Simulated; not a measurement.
# Y_Mg in MgO (Fm-3m), charge 0

How does the lattice of MgO (Fm-3m) respond to Y_Mg at charge 0, and which states lie at the filling edge? The model is a cell of 54 host atoms with 1 Mg taken out and 1 Y put in.

Program: an electronic-structure code. Level of theory: plane-wave PAW DFT, r2SCAN; relaxation and single points of a defect supercell. Results are calculated unless marked as measured.

## Step 1: Set-up

The cell holds 54 atoms: 26 Mg, 27 O and 1 Y. Its edges and angles: a = 8.925 Å, b = 8.925 Å, c = 8.925 Å, α = 60.0°, β = 60.0°, γ = 60.0°. It derives from MgO (space group Fm-3m). Nearest the centre at fractional (0.667, 0.667, 0.333): Y51 at 0.00 Å, O28 at 2.10 Å, O44 at 2.10 Å, O32 at 2.10 Å, O34 at 2.10 Å, O46 at 2.10 Å, O50 at 2.10 Å, Mg9 at 2.98 Å.

Screening for the image-charge correction: ε∞ = 3.24, ε0 = 10.37, from a response run on this crystal (DFPT, PBEsol) at that run's own cell.

The cell's shortest repeat is 8.9 Å.

Spin is on, and the cell's moment is fixed at 1 μB.

## Step 2: Relaxing the atoms, r2SCAN

Each atom starts 0.05 Å or so off its site in a random direction: a symmetric start keeps its symmetry, and would miss off-centre moves and Jahn–Teller distortions. Forces are taken at one point at (¼, ¼, ¼). The electron count is odd, so at least one spin is unpaired; this run locks the moment at 1 μB.

q0_M1.relax/input.yaml

```yaml
crystal:
  lattice:
    - [0.0, 6.31124291, 6.31124291]
    - [6.31124291, 0.0, 6.31124291]
    - [6.31124291, 6.31124291, 0.0]
  atoms:
    - { symbol: Mg, position: [0.0, 0.0, 0.0] }
    - { symbol: O, position: [0.16666667, 0.16666667, 0.16666667] }
    - { symbol: Mg, position: [0.0, 0.0, 0.33333333] }
    - { symbol: O, position: [0.16666667, 0.16666667, 0.5] }
    - { symbol: Mg, position: [0.0, 0.0, 0.66666667] }
    - { symbol: O, position: [0.16666667, 0.16666667, 0.83333333] }
    - { symbol: Mg, position: [0.0, 0.33333333, 0.0] }
    - { symbol: O, position: [0.16666667, 0.5, 0.16666667] }
    - { symbol: Mg, position: [0.0, 0.33333333, 0.33333333] }
    - { symbol: O, position: [0.16666667, 0.5, 0.5] }
    - { symbol: Mg, position: [0.0, 0.33333333, 0.66666667] }
    - { symbol: O, position: [0.16666667, 0.5, 0.83333333] }
    - { symbol: Mg, position: [0.0, 0.66666667, 0.0] }
    - { symbol: O, position: [0.16666667, 0.83333333, 0.16666667] }
    - { symbol: Mg, position: [0.0, 0.66666667, 0.33333333] }
    - { symbol: O, position: [0.16666667, 0.83333333, 0.5] }
    - { symbol: Mg, position: [0.0, 0.66666667, 0.66666667] }
    - { symbol: O, position: [0.16666667, 0.83333333, 0.83333333] }
    - { symbol: Mg, position: [0.33333333, 0.0, 0.0] }
    - { symbol: O, position: [0.5, 0.16666667, 0.16666667] }
    - { symbol: Mg, position: [0.33333333, 0.0, 0.33333333] }
    - { symbol: O, position: [0.5, 0.16666667, 0.5] }
    - { symbol: Mg, position: [0.33333333, 0.0, 0.66666667] }
    - { symbol: O, position: [0.5, 0.16666667, 0.83333333] }
    - { symbol: Mg, position: [0.33333333, 0.33333333, 0.0] }
    - { symbol: O, position: [0.5, 0.5, 0.16666667] }
    - { symbol: Mg, position: [0.33333333, 0.33333333, 0.33333333] }
    - { symbol: O, position: [0.5, 0.5, 0.5] }
    - { symbol: Mg, position: [0.33333333, 0.33333333, 0.66666667] }
    - { symbol: O, position: [0.5, 0.5, 0.83333333] }
    - { symbol: Mg, position: [0.33333333, 0.66666667, 0.0] }
    - { symbol: O, position: [0.5, 0.83333333, 0.16666667] }
    - { symbol: Mg, position: [0.33333333, 0.66666667, 0.33333333] }
    - { symbol: O, position: [0.5, 0.83333333, 0.5] }
    - { symbol: Mg, position: [0.33333333, 0.66666667, 0.66666667] }
    - { symbol: O, position: [0.5, 0.83333333, 0.83333333] }
    - { symbol: Mg, position: [0.66666667, 0.0, 0.0] }
    - { symbol: O, position: [0.83333333, 0.16666667, 0.16666667] }
    - { symbol: Mg, position: [0.66666667, 0.0, 0.33333333] }
    - { symbol: O, position: [0.83333333, 0.16666667, 0.5] }
    - { symbol: Mg, position: [0.66666667, 0.0, 0.66666667] }
    - { symbol: O, position: [0.83333333, 0.16666667, 0.83333333] }
    - { symbol: Mg, position: [0.66666667, 0.33333333, 0.0] }
    - { symbol: O, position: [0.83333333, 0.5, 0.16666667] }
    - { symbol: Mg, position: [0.66666667, 0.33333333, 0.33333333] }
    - { symbol: O, position: [0.83333333, 0.5, 0.5] }
    - { symbol: Mg, position: [0.66666667, 0.33333333, 0.66666667] }
    - { symbol: O, position: [0.83333333, 0.5, 0.83333333] }
    - { symbol: Mg, position: [0.66666667, 0.66666667, 0.0] }
    - { symbol: O, position: [0.83333333, 0.83333333, 0.16666667] }
    - { symbol: "Y", position: [0.66666667, 0.66666667, 0.33333333] }
    - { symbol: O, position: [0.83333333, 0.83333333, 0.5] }
    - { symbol: Mg, position: [0.66666667, 0.66666667, 0.66666667] }
    - { symbol: O, position: [0.83333333, 0.83333333, 0.83333333] }
  host:
    repeats: [3, 3, 3]
    atoms:
      - { symbol: Mg, position: [0.0, 0.0, 0.0] }
      - { symbol: O, position: [0.5, 0.5, 0.5] }
basis:
  ecutwfc: 500
  xc_grid: 2
hamiltonian:
  xc: r2scan
  pseudopotentials: { kind: paw, paw: { folder: soft_1 } }
kpoints:
  mp_grid: { grid: [1, 1, 1], shift: [0.25, 0.25, 0.25] }
magnetization:
  spin_polarized: true
  initial_magnetization: 1
  spin_locking: { lock_magnetization: hard }
scf:
  occupations: { method: fixed }
  max_iter: 100
output:
  forces: true
  charged_corrections:
    epsilon: 3.24
    static_epsilon: 10.37
    defect_position: [0.666667, 0.666667, 0.333333]
relax:
  f_tol: 0.02
  max_steps: 80
  random_displacement: { amplitude: 0.05, seed: 941 }
checkpoint:
  write: "../q0_M1.relax.run"
  compress: false
  write_wavefunctions: true
  write_every: 100000
```

Started as:

```console
$ dft run input.yaml --threads 4 --pin off --max-ram 7536MiB --backend cpu --events-out ev --progress --plain --runs-dir out
```

Numbers of over 12 decimals in the logs are rounded to 6 here.

Output:

```text
[... repeated set-up lines and file paths are left out, and long positions are rounded to six places ...]
Warning: This run holds its total moment fixed (magnetization.spin_locking.lock_magnetization: hard) and mixes its density by anderson or broyden (scf.mixing.algorithm, typed or taken by auto). [...]
Engine: dft, aarch64-unknown-linux-gnu
Pseudopotentials: kind: paw
Pseudopotential: Mg, paw, valence charge 10, recommended cutoff 500 eV (meta_gga), soft_1/Mg.paw
Pseudopotential: O, paw, valence charge 6, recommended cutoff 500 eV (meta_gga), soft_1/O.paw
Pseudopotential: Y, paw, valence charge 11, recommended cutoff 500 eV (meta_gga), soft_1/Y.paw
Functional definition: r2SCAN
  parameter k0 = 0.174
  parameter k1 = 0.065
  parameter a1 = 4.9479
  exchange = r2scan_x(k0 = k0, k1 = k1, a1 = a1)
  correlation = r2scan_c
Crystal: 54 atoms, lattice volume = 502.776 Å³
Basis set: ecut = 500 eV, 12675 PW (Γ), exchange–correlation on 144×144×144 points (8 copies of the dense FFT grid, shifted against one another)
Bands: 271, of which v1, the nominal top of the filled ones, is band 217 counted from 1 (216 counted from 0)
Symmetry: 1 space group operations
k-points: 1
Non-local potential: Mg, projectors of the file, l = 0: 3, l = 1: 2, l = 2: 1
Non-local potential: O, projectors of the file, l = 0: 2, l = 1: 2, l = 2: 1
Non-local potential: Y, projectors of the file, l = 0: 3, l = 1: 2, l = 2: 2, l = 3: 1
PAW form: soft (Blöchl's): semilocal exchange-correlation on the pseudo side does not see the compensation charge
PAW frozen core: Mg, regenerated for the run's functional (the file was generated under x = pbe(κ = 0.804, μ = 0.219515), c = pbe(β = 0.066725))
PAW frozen core: O, regenerated for the run's functional (the file was generated under x = pbe(κ = 0.804, μ = 0.219515), c = pbe(β = 0.066725))
PAW frozen core: Y, regenerated for the run's functional (the file was generated under x = pbe(κ = 0.804, μ = 0.219515), c = pbe(β = 0.066725))
PAW one-centre angular grid: Mg, 302 points (default); XC on 224 Gauss nodes
PAW one-centre angular grid: O, 302 points (default); XC on 160 Gauss nodes
PAW one-centre angular grid: Y, 590 points (default); XC on 160 Gauss nodes
Initial density: superposition of atomic densities (chi_scale 0.1, normalization cell, long waves kept (reshape's long-wave potential 0.06 eV rms))
Starting moments: Σ|m| = 1 μB on 54 of 54 sites
Initial wavefunctions: pseudopotential atomic-orbital guess
Functional: x = r2scan, c = r2scan; τ floored in thin density (d = 2e-4 eV/Å³)
SCF iter   1: F=—  HF=-69372.053673 eV  |F-HF|=—  |Δ(HF+E_count)|=         —  Δρ=4.09e-2 (↑3.71e-2 ↓4.09e-2)  dr2=1.75e1  dr2_τ=5.33e-1  dr2_m=2.06e-2  M=1.000 μB ∫|m|=1.001 μB  β_m=1.20  ethr=3.10e-3  ⟨swp⟩=5.0  Hψ=1550  notcnv=0  defer=102
preconditioner: auto → Resta (q_TF=auto, 2.661 Å⁻¹)  ε∞=3.1  [insulator: Δε(μ)=0.332 eV  Ē_g=16.760 eV  n_scr=168 (ndim 8)  ℏωp=24.4 eV  f_vac=0.000  ε∞_Penn≈3.1]
spin=Collinear: Resta preconditioning applied to the charge; magnetization (m = ρ↑ − ρ↓) channel mixes plain (no charge-response kernel on spin).
SCF iter   2: F=—  HF=-69377.611139 eV  |F-HF|=—  |Δ(HF+E_count)|=    5.56e0  Δρ=2.76e-2 (↑2.76e-2 ↓2.71e-2)  dr2=9.10e0  dr2_τ=8.21e-2  dr2_m=8.33e-4  M=1.000 μB ∫|m|=1.037 μB  β_m=1.20  ethr=3.10e-3  ⟨swp⟩=3.0  Hψ=987  notcnv=0  defer=102  κ⁻¹=1.0e0(r=1)
SCF iter   3: F=—  HF=-69381.390910 eV  |F-HF|=—  |Δ(HF+E_count)|=    3.78e0  Δρ=9.28e-3 (↑8.62e-3 ↓9.28e-3)  dr2=1.05e0  dr2_τ=2.07e-2  dr2_m=3.68e-3  M=1.000 μB ∫|m|=1.035 μB  β_m=1.20  ethr=2.10e-3  ⟨swp⟩=3.0  Hψ=836  notcnv=0  defer=102  κ⁻¹=1.0e-1(r=2)
SCF iter   4: F=—  HF=-69382.352856 eV  |F-HF|=—  |Δ(HF+E_count)|=   9.62e-1  Δρ=4.42e-3 (↑4.15e-3 ↓4.42e-3)  dr2=1.59e-1  dr2_τ=3.42e-3  dr2_m=7.49e-4  M=1.000 μB ∫|m|=1.032 μB  β_m=1.20  ethr=2.43e-4  ⟨swp⟩=4.0  Hψ=996  notcnv=0  defer=105  κ⁻¹=6.7e-3(r=3)
SCF iter   5: F=—  HF=-69382.426821 eV  |F-HF|=—  |Δ(HF+E_count)|=   7.40e-2  Δρ=1.60e-3 (↑1.60e-3 ↓1.36e-3)  dr2=2.03e-2  dr2_τ=3.74e-4  dr2_m=1.23e-3  M=1.000 μB ∫|m|=1.028 μB  β_m=1.20  ethr=3.68e-5  ⟨swp⟩=2.5  Hψ=880  notcnv=0  defer=105  κ⁻¹=2.9e-3(r=4)
SCF iter   6: F=—  HF=-69382.444769 eV  |F-HF|=—  |Δ(HF+E_count)|=   1.79e-2  Δρ=4.75e-4 (↑4.75e-4 ↓4.64e-4)  dr2=1.71e-3  dr2_τ=6.48e-5  dr2_m=1.08e-5  M=1.000 μB ∫|m|=1.027 μB  β_m=1.20  ethr=4.68e-6  ⟨swp⟩=3.0  Hψ=881  notcnv=0  defer=105  κ⁻¹=1.8e-4(r=5)
SCF iter   7: F=—  HF=-69382.448785 eV  |F-HF|=—  |Δ(HF+E_count)|=   4.02e-3  Δρ=2.65e-4 (↑2.65e-4 ↓2.64e-4)  dr2=4.41e-4  dr2_τ=2.05e-5  dr2_m=9.53e-7  M=1.000 μB ∫|m|=1.027 μB  β_m=1.20  ethr=3.96e-7  ⟨swp⟩=2.0  Hψ=977  notcnv=0  defer=105  κ⁻¹=3.2e-5(r=6)
SCF iter   8: F=—  HF=-69382.450358 eV  |F-HF|=—  |Δ(HF+E_count)|=   1.57e-3  Δρ=1.22e-4 (↑1.22e-4 ↓1.22e-4)  dr2=1.20e-4  dr2_τ=4.35e-6  dr2_m=4.30e-8  M=1.000 μB ∫|m|=1.027 μB  β_m=1.20  ethr=1.02e-7  ⟨swp⟩=2.0  Hψ=833  notcnv=0  defer=105  κ⁻¹=5.1e-6(r=7)
SCF iter   9: F=—  HF=-69382.450667 eV  |F-HF|=—  |Δ(HF+E_count)|=   3.09e-4  Δρ=2.88e-5 (↑2.88e-5 ↓2.79e-5)  dr2=8.27e-6  dr2_τ=1.38e-7  dr2_m=4.20e-8  M=1.000 μB ∫|m|=1.027 μB  β_m=1.20  ethr=2.78e-8  ⟨swp⟩=2.0  Hψ=874  notcnv=0  defer=105  κ⁻¹=4.3e-7(r=8)
SCF iter  10: F=—  HF=-69382.450670 eV  |F-HF|=—  |Δ(HF+E_count)|=   3.54e-6  Δρ=1.55e-5 (↑1.51e-5 ↓1.55e-5)  dr2=1.77e-6  dr2_τ=4.56e-8  dr2_m=1.35e-8  M=1.000 μB ∫|m|=1.027 μB  β_m=1.20  ethr=1.91e-9  ⟨swp⟩=3.0  Hψ=1188  notcnv=0  κ⁻¹=2.8e-7(r=8)
SCF iter  11: F=-69382.450675 eV  HF=-69382.450675 eV  |F-HF|=8.25e-7  |Δ(HF+E_count)|=   4.32e-6  Δρ=5.87e-6 (↑5.87e-6 ↓5.70e-6)  dr2=2.32e-7  dr2_τ=1.08e-8  dr2_m=3.11e-9  M=1.000 μB ∫|m|=1.027 μB  ethr=4.09e-10  ⟨swp⟩=3.0  Hψ=1359  notcnv=0
SCF 1 converged in 11 iterations: F = -69382.450675 eV  dr2 = 2.32e-7
  greatest PAW one-centre occupation: 1.000 electrons in one spin orbital (limit 2), on the Mg atom at site 20 (counted from 0), in its partial waves of l = 0
relax step   1: F+E_penalty+E_count = -69382.45067545 eV  Δ(F+E_penalty+E_count) = +0.000e0 eV  max|allowed force component| = 2.152e0 eV/Å  Δτ_max = 0.0000 Å  (11 SCF iters, dr2 threshold 1.00e-5 eV, accepted)
[... the SCF cycles and remarks between the steps are left out from here to the last step ...]
relax step   2: F+E_penalty+E_count = -69383.58095844 eV  Δ(F+E_penalty+E_count) = -1.130e0 eV  max|allowed force component| = 6.288e-1 eV/Å  Δτ_max = 0.0793 Å  (7 SCF iters, dr2 threshold 1.00e-4 eV, accepted)
relax step   3: F+E_penalty+E_count = -69383.93619859 eV  Δ(F+E_penalty+E_count) = -3.552e-1 eV  max|allowed force component| = 3.964e-2 eV/Å  Δτ_max = 0.0523 Å  (8 SCF iters, dr2 threshold 2.47e-5 eV, accepted)
SCF iter   1: F=—  HF=-69383.936657 eV  |F-HF|=—  |Δ(HF+E_count)|=         —  Δρ=2.51e-4 (↑2.43e-4 ↓2.51e-4)  dr2=7.64e-4  dr2_τ=2.69e-3  dr2_m=6.46e-6  M=1.000 μB ∫|m|=1.026 μB  β_m=1.20  ethr=2.72e-6  ⟨swp⟩=5.0  Hψ=976  notcnv=0  defer=105
SCF iter   2: F=—  HF=-69383.936412 eV  |F-HF|=—  |Δ(HF+E_count)|=   2.45e-4  Δρ=1.79e-4 (↑1.79e-4 ↓1.78e-4)  dr2=4.22e-4  dr2_τ=8.45e-6  dr2_m=1.21e-7  M=1.000 μB ∫|m|=1.026 μB  β_m=1.20  ethr=1.76e-7  ⟨swp⟩=2.0  Hψ=807  notcnv=0  defer=105  κ⁻¹=1.0e0(r=1)
SCF iter   3: F=—  HF=-69383.936439 eV  |F-HF|=—  |Δ(HF+E_count)|=   2.66e-5  Δρ=8.76e-5 (↑8.61e-5 ↓8.76e-5)  dr2=1.00e-4  dr2_τ=2.24e-6  dr2_m=1.24e-7  M=1.000 μB ∫|m|=1.026 μB  β_m=1.20  ethr=9.74e-8  ⟨swp⟩=2.5  Hψ=859  notcnv=0  defer=101  κ⁻¹=4.2e-2(r=2)
SCF iter   4: F=—  HF=-69383.937078 eV  |F-HF|=—  |Δ(HF+E_count)|=   6.39e-4  Δρ=2.23e-5 (↑2.18e-5 ↓2.23e-5)  dr2=6.34e-6  dr2_τ=9.36e-8  dr2_m=2.33e-8  M=1.000 μB ∫|m|=1.026 μB  β_m=1.20  ethr=2.31e-8  ⟨swp⟩=2.0  Hψ=862  notcnv=0  defer=101  κ⁻¹=8.6e-4(r=3)
SCF iter   5: F=—  HF=-69383.937080 eV  |F-HF|=—  |Δ(HF+E_count)|=   2.60e-6  Δρ=1.31e-5 (↑1.31e-5 ↓1.15e-5)  dr2=1.89e-6  dr2_τ=2.99e-8  dr2_m=1.97e-8  M=1.000 μB ∫|m|=1.026 μB  β_m=1.20  ethr=1.46e-9  ⟨swp⟩=2.0  Hψ=710  notcnv=0  defer=101  κ⁻¹=2.8e-4(r=4)
SCF iter   6: F=—  HF=-69383.937081 eV  |F-HF|=—  |Δ(HF+E_count)|=   6.80e-7  Δρ=6.33e-6 (↑4.97e-6 ↓6.33e-6)  dr2=3.81e-7  dr2_τ=7.01e-9  dr2_m=8.83e-9  M=1.000 μB ∫|m|=1.026 μB  β_m=1.20  ethr=4.36e-10  ⟨swp⟩=2.0  Hψ=604  notcnv=0  defer=101  κ⁻¹=8.5e-5(r=5)
SCF iter   7: F=—  HF=-69383.937081 eV  |F-HF|=—  |Δ(HF+E_count)|=   1.66e-7  Δρ=1.86e-6 (↑1.86e-6 ↓1.68e-6)  dr2=3.67e-8  dr2_τ=1.00e-9  dr2_m=9.02e-10  M=1.000 μB ∫|m|=1.026 μB  β_m=1.20  ethr=2.31e-11  ⟨swp⟩=3.0  Hψ=1416  notcnv=0  κ⁻¹=1.7e-5(r=6)
SCF iter   8: F=-69383.937081 eV  HF=-69383.937081 eV  |F-HF|=1.18e-8  |Δ(HF+E_count)|=   2.94e-8  Δρ=1.03e-6 (↑1.03e-6 ↓1.01e-6)  dr2=1.12e-8  dr2_τ=2.75e-10  dr2_m=1.80e-11  M=1.000 μB ∫|m|=1.026 μB  ethr=8.48e-12  ⟨swp⟩=2.5  Hψ=984  notcnv=0
SCF 4 converged in 8 iterations: F = -69383.937081 eV  dr2 = 1.12e-8
relax step   4: F+E_penalty+E_count = -69383.93708127 eV  Δ(F+E_penalty+E_count) = -8.827e-4 eV  max|allowed force component| = 1.509e-2 eV/Å  Δτ_max = 0.0068 Å  (8 SCF iters, accepted)
NSCF: frozen V_eff on 1 k-points
the band table was solved once a step of the walk had ended and its energy, with any forces and stress, was formed, with the checks that follow a solve (2269 applications of the Hamiltonian). They found nothing against the state; [...]
iter 1 solved again at ethr=2.60e-12 eV; its pass at ethr=3.10e-3 eV (dr2=1.12e-8 eV) is discarded
SCF iter   1: F=—  HF=-69383.937081 eV  |F-HF|=—  |Δ(HF+E_count)|=         —  Δρ=1.03e-6 (↑1.03e-6 ↓1.01e-6)  dr2=1.12e-8  dr2_τ=2.76e-10  dr2_m=1.78e-11  M=1.000 μB ∫|m|=1.026 μB  β_m=1.20  ethr=2.60e-12  ⟨swp⟩=2.5  Hψ=1804  notcnv=0
SCF iter   2: F=-69383.937081 eV  HF=-69383.937081 eV  |F-HF|=6.87e-9  |Δ(HF+E_count)|=   6.08e-9  Δρ=7.46e-7 (↑7.44e-7 ↓7.46e-7)  dr2=6.19e-9  dr2_τ=1.49e-10  dr2_m=7.67e-13  M=1.000 μB ∫|m|=1.026 μB  ethr=2.60e-12  ⟨swp⟩=2.0  Hψ=983  notcnv=0
SCF 5 converged in 2 iterations: F = -69383.937081 eV  dr2 = 6.19e-9
NSCF: frozen V_eff on 1 k-points
the band table was solved once a step of the walk had ended and its energy, with any forces and stress, was formed, with the checks that follow a solve (1583 applications of the Hamiltonian). They found nothing against the state; [...]
SCF converged after 2 iterations
Stability not checked: this state was not tested for a lower state beside it, because the mixer in use, unlike msr1, does not test its closes by its own steps (another_mixer; see scf.mixing.algorithm and scf.lower_state_search)
Magnetization: 1.0000 μB (217.0000 up, 216.0000 down)
Absolute magnetization: 1.0260 μB (∫|ρ↑−ρ↓|, with the PAW one-centre terms)
Spin contamination: 0.0001 ħ² per cell (⟨S²⟩ above its minimum at these occupations)
Per-site moments (μB) at R_I (Å): [(0.0041245, 0.843357), (0.00939666, 0.850791), (0.0060007, 0.867417), [... 51 left out ...]
Free energy (F): -69383.937081 eV
Harris-Foulkes:  -69383.937081 eV  (|F-HF|=6.87e-9)
Internal energy: -69383.937081 eV  (E = F + TS)
E sigma→0 (E₀):  -69383.937081 eV
Fermi energy:    14.189488 (↑ 14.189488, ↓ 8.038801) eV
--- Per-component energies (eV) ---
  E_band       = -8057.453525
  E_kinetic    = 6874.796729
  E_local      = -44573.822327  (includes V_loc(G=0)·N_el)
  E_nonlocal   = 6493.289580
  E_hartree    = 14847.792732
  E_xc         = -2822.820484
  E_vxc        = -4045.721318  (∫ρ·V_xc dr)
  E_paw        = -15195.289158  (= ΣΔE_a)
  E_vpaw       = -2757.189272  (= ΣTr[D̂ρ^β])
  E_aug_tail   = 0.007466  (compensation charges beyond the density's cutoff)
  E_vtau       = 255.600282  (kinetic-family band-sum trace: ∫τ·v_τ [+ j·A + Jᵃ·Aᵃ] dr)
  E_ewald      = -35006.193846
  E_core_change = -1.697773  (= ΣΔE_core)
  E_smearing   = -0.000000  (= −TS)
  E_closure    = 0.000000  (closes the sum)
  Σ components = -69383.937081   (vs F -69383.937081, Δ=0.00e0)
--- Forces (eV/Å), atoms counted from 1 ---
  atom   1  Mg     0.00084855     0.00099904    -0.00394454
  atom   2  O      0.00169027     0.00343111    -0.00131262
  [... 25 atoms left out ...]
  atom  28  O     -0.01550362    -0.01325266    -0.00657042
  [... 3 atoms left out ...]
  atom  32  O     -0.01304679    -0.00717471    -0.01358467
  [... 1 atom left out ...]
  atom  34  O      0.00805126     0.01241847     0.01508094
  atom  35  Mg    -0.00830430    -0.00025536     0.00818190
  [... 8 atoms left out ...]
  atom  44  O     -0.00789618    -0.01262280    -0.01402768
  [... 1 atom left out ...]
  atom  46  O      0.01163627     0.00666235     0.01413280
  atom  47  Mg     0.00142687    -0.00860617     0.00862611
  [... 2 atoms left out ...]
  atom  50  O      0.01339287     0.01410002     0.00720800
  atom  51  Y      0.00070300    -0.00010754    -0.00140407
  [... 1 atom left out ...]
  atom  53  Mg     0.00104667     0.00164674     0.00058822
  [... 1 atom left out ...]
  max |Σ_I F_I| component: 2.26e-2 eV/Å
--- Band table (eV) ---
  k-point 0 ↑: bands = ["-66.8519", "-66.8504", "-66.8499", "-66.8494", [... 263 left out ...] "21.5521", "21.5621", "21.5625", "21.6554"]
  k-point 0 ↓: bands = ["-66.8469", "-66.8454", "-66.8449", "-66.8444", [... 263 left out ...] "21.6375", "21.6423", "21.6427", "21.7161"]
--- Relaxed structure (4 steps of the walk, 4 accepted, 0 SCFs on fresh bases) ---
  F+E_penalty+E_count = -69383.93708127 eV   max|allowed force component| = 1.509e-2 eV/Å
  atoms:
    - { symbol: Mg, position: [0.002921, 0.000940, -0.002851] }
    - { symbol: O, position: [0.167853, 0.165896, 0.165043] }
    [... 25 atoms left out ...]
    - { symbol: O, position: [0.494745, 0.492853, 0.506239] }
    [... 3 atoms left out ...]
    - { symbol: O, position: [0.494777, 0.839829, 0.159221] }
    [... 1 atom left out ...]
    - { symbol: O, position: [0.493924, 0.838969, 0.505406] }
    - { symbol: Mg, position: [0.327316, 0.665905, 0.672854] }
    [... 8 atoms left out ...]
    - { symbol: O, position: [0.841765, 0.492838, 0.159212] }
    [... 1 atom left out ...]
    - { symbol: O, position: [0.840913, 0.491993, 0.505398] }
    - { symbol: Mg, position: [0.667881, 0.325343, 0.672808] }
    [... 2 atoms left out ...]
    - { symbol: O, position: [0.840927, 0.838989, 0.158376] }
    - { symbol: Y, position: [0.667847, 0.665916, 0.332305] }
    [... 1 atom left out ...]
    - { symbol: Mg, position: [0.667761, 0.665813, 0.672724] }
    [... 1 atom left out ...]
```

Run time: 1.7 min. Hardware: 4 threads of Arm Neoverse V2, shared host; peak memory 2.5 GiB; 6.6 min of CPU time.

Step by step:

| step | energy less that of the first step (eV) | largest force component (eV/Å) |
| --- | --- | --- |
| 1 | 0.0000 | 2.1522 |
| 2 | -1.1303 | 0.6288 |
| 3 | -1.4855 | 0.0396 |
| 4 | -1.4864 | 0.0151 |

The atoms that moved most (Å, from the sites as typed, ahead of the random displacement, the mean shift of all atoms taken out):

| atom | dx | dy | dz | length |
| --- | --- | --- | --- | --- |
| O34 | 0.081 | -0.005 | -0.006 | 0.081 |
| O28 | 0.006 | 0.005 | -0.081 | 0.081 |
| O32 | 0.005 | -0.081 | 0.005 | 0.081 |
| O46 | -0.005 | 0.081 | -0.005 | 0.081 |
| O50 | -0.005 | -0.005 | 0.081 | 0.081 |
| O44 | -0.081 | 0.005 | 0.005 | 0.081 |
| Mg21 | 0.046 | -0.046 | 0.000 | 0.065 |
| Mg35 | 0.046 | 0.000 | -0.046 | 0.064 |

The largest force component ends at 0.0151 eV/Å, within the tolerance of 0.02 eV/Å. The energy fell by 1.49 eV, counted from the randomly displaced start.

Neighbours of Y51 at the end:

| atom | distance (Å) |
| --- | --- |
| O50 | 2.185 |
| O34 | 2.185 |
| O32 | 2.185 |
| O46 | 2.185 |
| O28 | 2.185 |
| O44 | 2.185 |
| Mg39 | 3.037 |
| Mg15 | 3.038 |
| Mg33 | 3.038 |
| Mg53 | 3.038 |
| Mg45 | 3.038 |
| Mg49 | 3.038 |
| Mg9 | 3.039 |
| Mg37 | 3.039 |
| Mg13 | 3.039 |
| Mg47 | 3.039 |

[end of part 1 of 2]

[Logs are printed without paths, hosts, clocks, repeated set-up lines and the standing remarks that a program may print on its own settings, such as how far it seeks lower states.]

[Hosts, paths, dates, database ids (printed as entryN), source tags and the programs' standing remarks are cut or masked in the printed files.]

[A defect's name tells the site on which it was built; relaxed atoms can leave that site.]

[For some hosts the program warned that the k-mesh of the response run may be too coarse for force constants and the static dielectric constant; such warnings are not shown here.]
